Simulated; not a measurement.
**CaTiO3 (Perovskite): G0W0 under other settings**

Aim: change settings of a G0W0 run on CaTiO3 (Perovskite) and see what moves.

Program: an electronic-structure code. Level of theory: G0W0 on LDA, plane waves, PAW. Results are calculated unless marked as measured.

Most raw output is cut from this account.

## (1) Starting point

Symmetry: Pnma, No. 62, orthorhombic system. The conventional cell has a = 5.440 Å, b = 7.639 Å, c = 5.380 Å, α = 90.00°, β = 90.00°, γ = 90.00°. Nearest to Ca lie 10 O at 2.36 to 3.05 Å. Nearest to Ti lie 6 O at 1.95 to 1.96 Å. O has 2 Ti at 1.95 Å and 4 Ca at 2.36 to 3.05 Å nearest. Nearest to O lie 2 Ti at 1.96 Å and 3 Ca at 2.38 to 2.66 Å. Farther neighbours and most contacts between anions are not listed.

The cell and positions come from the Crystallography Open Database and are kept as given unless a step says otherwise. The default PAW set here is soft_2. Its files were made with PBE.

## (2) The base run: 2×2×2 mesh, 433 empty bands, screening to 90 eV

G0W0 replaces the xc potential by the self-energy, built once from these orbitals. Only a window of levels is corrected, while the sums run over the empty bands that the input names.

Contents of input.yaml:

```yaml
crystal:
  lattice:
    - [5.44, 0.0, 0.0]
    - [0.0, 7.639, 0.0]
    - [0.0, 0.0, 5.38]
  atoms:
    - { symbol: Ca, position: [0.0356, 0.25, 0.00648] }
    - { symbol: Ca, position: [0.9644, 0.75, 0.99352] }
    - { symbol: Ca, position: [0.4644, 0.75, 0.50648] }
    - { symbol: Ca, position: [0.5356, 0.25, 0.49352] }
    - { symbol: Ti, position: [0.5, 0.0, 0.0] }
    - { symbol: Ti, position: [0.5, 0.5, 0.0] }
    - { symbol: Ti, position: [0.0, 0.0, 0.5] }
    - { symbol: Ti, position: [0.0, 0.5, 0.5] }
    - { symbol: O, position: [0.9839, 0.25, 0.5711] }
    - { symbol: O, position: [0.0161, 0.75, 0.4289] }
    - { symbol: O, position: [0.5161, 0.75, 0.0711] }
    - { symbol: O, position: [0.4839, 0.25, 0.9289] }
    - { symbol: O, position: [0.2888, 0.0373, 0.2897] }
    - { symbol: O, position: [0.7112, 0.5373, 0.7103] }
    - { symbol: O, position: [0.2112, 0.9627, 0.7897] }
    - { symbol: O, position: [0.7888, 0.4627, 0.2103] }
    - { symbol: O, position: [0.7112, 0.9627, 0.7103] }
    - { symbol: O, position: [0.2888, 0.4627, 0.2897] }
    - { symbol: O, position: [0.7888, 0.0373, 0.2103] }
    - { symbol: O, position: [0.2112, 0.5373, 0.7897] }
kpoints:
  mp_grid: { grid: [2, 2, 2] }
hamiltonian:
  xc: lda
scf:
  occupations: { method: fixed }
gw:
  n_empty_bands: 433
  ecut_chi: 90
  qp_bands: [v4, c4]
  qp_kpoints: band_edges
  screening: { model: contour_deformation }
```

On the command line:

```console
dft run input.yaml --threads 24 --pin off --max-ram 82944MiB --backend cuda --events-out ev --progress --plain --runs-dir out --devices 1 --max-vram 78GiB
```

It took 4.3 s on 1 × NVIDIA GB200 (shared by 2 runs) with 24 threads of Arm Neoverse V2, shared host; peak memory 1.8 GiB.

Numbers from this step:

```
bands summed                                 : 513
RPA ε∞ on this mesh (eigenvalues)            : 6.751, 7.209, 7.638
plane waves in the screening matrix          : 427
q-points in the mesh                         : 8
G0W0 gap on the mesh                         : 3.974 eV
k of the valence top                         : 0, 0, 0
k of the conduction bottom                   : 0, 0, 0
starting gap on the mesh                     : 2.295 eV
Z at the valence top                         : 0.7253
Z at the conduction bottom                   : 0.7326
least direct G0W0 gap on the computed points : 3.974 eV
```

The gap on the mesh goes from 2.29 eV to 3.97 eV, a correction of +1.68 eV. Between the two edge states, bare exchange in place of the xc potential would open the gap by 12.87 eV, and correlation takes back 11.20 eV.

## (3) Variant: no symmetry

input.yaml: that of step 2 with these lines changed.

```diff
@@ -26,2 +26,3 @@
     - { symbol: O, position: [0.2112, 0.5373, 0.7897] }
+  symmetry: { detect: false }
 kpoints:
@@ -33,4 +34,4 @@
 gw:
-  n_empty_bands: 433
-  ecut_chi: 90
+  n_empty_bands: 235
+  ecut_chi: 60
   qp_bands: [v4, c4]
```

Elapsed: 4.5 s, on 1 × NVIDIA GB200 (shared by 2 runs) with 24 threads; peak memory 1.3 GiB.

The G0W0 gap on the mesh is 4.058 eV.

Against the base:

```tsv
setting	base	variant
empty bands	433	235
screening cutoff (eV)	90	60
symmetry detection	-	false
```

```tsv
quantity	variant	base
starting gap on the mesh	2.295	2.295
G0W0 gap on the mesh	4.058	3.974
least direct G0W0 gap on the computed points	4.058	3.974
Z at the valence top	0.730	0.725
Z at the conduction bottom	0.736	0.733
```

## (4) Variant: wider window of levels

input.yaml: that of step 3 with these lines changed.

```diff
@@ -26,3 +26,2 @@
     - { symbol: O, position: [0.2112, 0.5373, 0.7897] }
-  symmetry: { detect: false }
 kpoints:
@@ -34,6 +33,6 @@
 gw:
-  n_empty_bands: 235
-  ecut_chi: 60
-  qp_bands: [v4, c4]
-  qp_kpoints: band_edges
+  n_empty_bands: 507
+  ecut_chi: 100
+  qp_bands: [v6, c4]
+  qp_kpoints: [[0, 0, 0]]
   screening: { model: contour_deformation }
```

The job ended after 5.3 s (1 × NVIDIA GB200 (shared by 2 runs) with 24 threads; peak memory 1.8 GiB; 20 s of CPU time).

Absolute levels on the run's own zero. QP, by row:

```tsv
k index	band	KS (eV)	Sigma_x (eV)	Sigma_c (eV)	Vxc (eV)	Z	QP linearised (eV)	QP (eV)	source	doubts
0	75	8.485	-25.09	4.665	-20.35	0.716	8.417	8.417	root	
0	76	8.494	-25.16	4.622	-20.47	0.7153	8.425	8.425	root	
0	77	8.599	-26.25	4.71	-21.47	0.7239	8.525	8.525	root	
0	78	8.631	-25.85	4.884	-20.86	0.7143	8.527	8.527	root	
0	79	8.65	-26.21	4.631	-21.52	0.7257	8.592	8.592	root	
0	80	8.685	-26.36	4.72	-21.57	0.7243	8.615	8.616	root	
0	81	10.98	-12.79	-6.63	-21.05	0.7341	12.69	12.62	root	
0	82	10.99	-13.13	-6.482	-21.21	0.7319	12.66	12.59	root	
0	83	11.06	-12.82	-6.753	-21.21	0.7295	12.77	12.7	root	
0	84	11.2	-13.03	-6.959	-21.64	0.7251	12.94	12.86	root
```

Against the base:

```tsv
setting	base	variant
empty bands	433	507
screening cutoff (eV)	90	100
levels asked	v4 to c4	v6 to c4
points asked	band edges	[[0, 0, 0]]
```

## (5) What came out

```yaml
base: 3.97 eV, 4.3 s
no_symmetry: 4.06 eV, 4.5 s
wider_window_of_levels: direct gap at the listed points 3.97 eV, 5.3 s
```

**Reading.** No symmetry: the gap moves by +0.08 eV. The variant differs from the base in empty bands, screening cutoff and symmetry detection together, so the change can't be laid to one of them. Symmetry itself changes the cost, not the physics. Wider window of levels: only the listed points were computed; the least direct gap there is 3.97 eV, with empty bands, screening cutoff, levels asked and points asked changed against the base. All runs here use a coarse mesh and modest cutoffs; they test settings and are not final values. The 2×2×2 mesh is coarse for this cell (its supercell is 11 Å along the shortest edge). The RPA ε∞ on it, from the LDA start, is 6.75, 7.21 and 7.64; such meshes misread the long-range screening, most where the gap is narrow.

[Paths, hosts, dates, memory and timing lines, banners, echoed tables and standing remarks are left out of the program output.]

[Logs are printed without paths, hosts, clocks, repeated set-up lines and the standing remarks that a program may print on its own settings, such as how far it seeks lower states.]

[Runs of the session that timed out or met a known fault of the program may be left out.]

[Cells called generated may have been cut or substituted from an entry of the Crystallography Open Database or the Materials Project.]

[Hosts, paths, dates, database ids (printed as entryN), source tags and the programs' standing remarks are cut or masked in the printed files.]
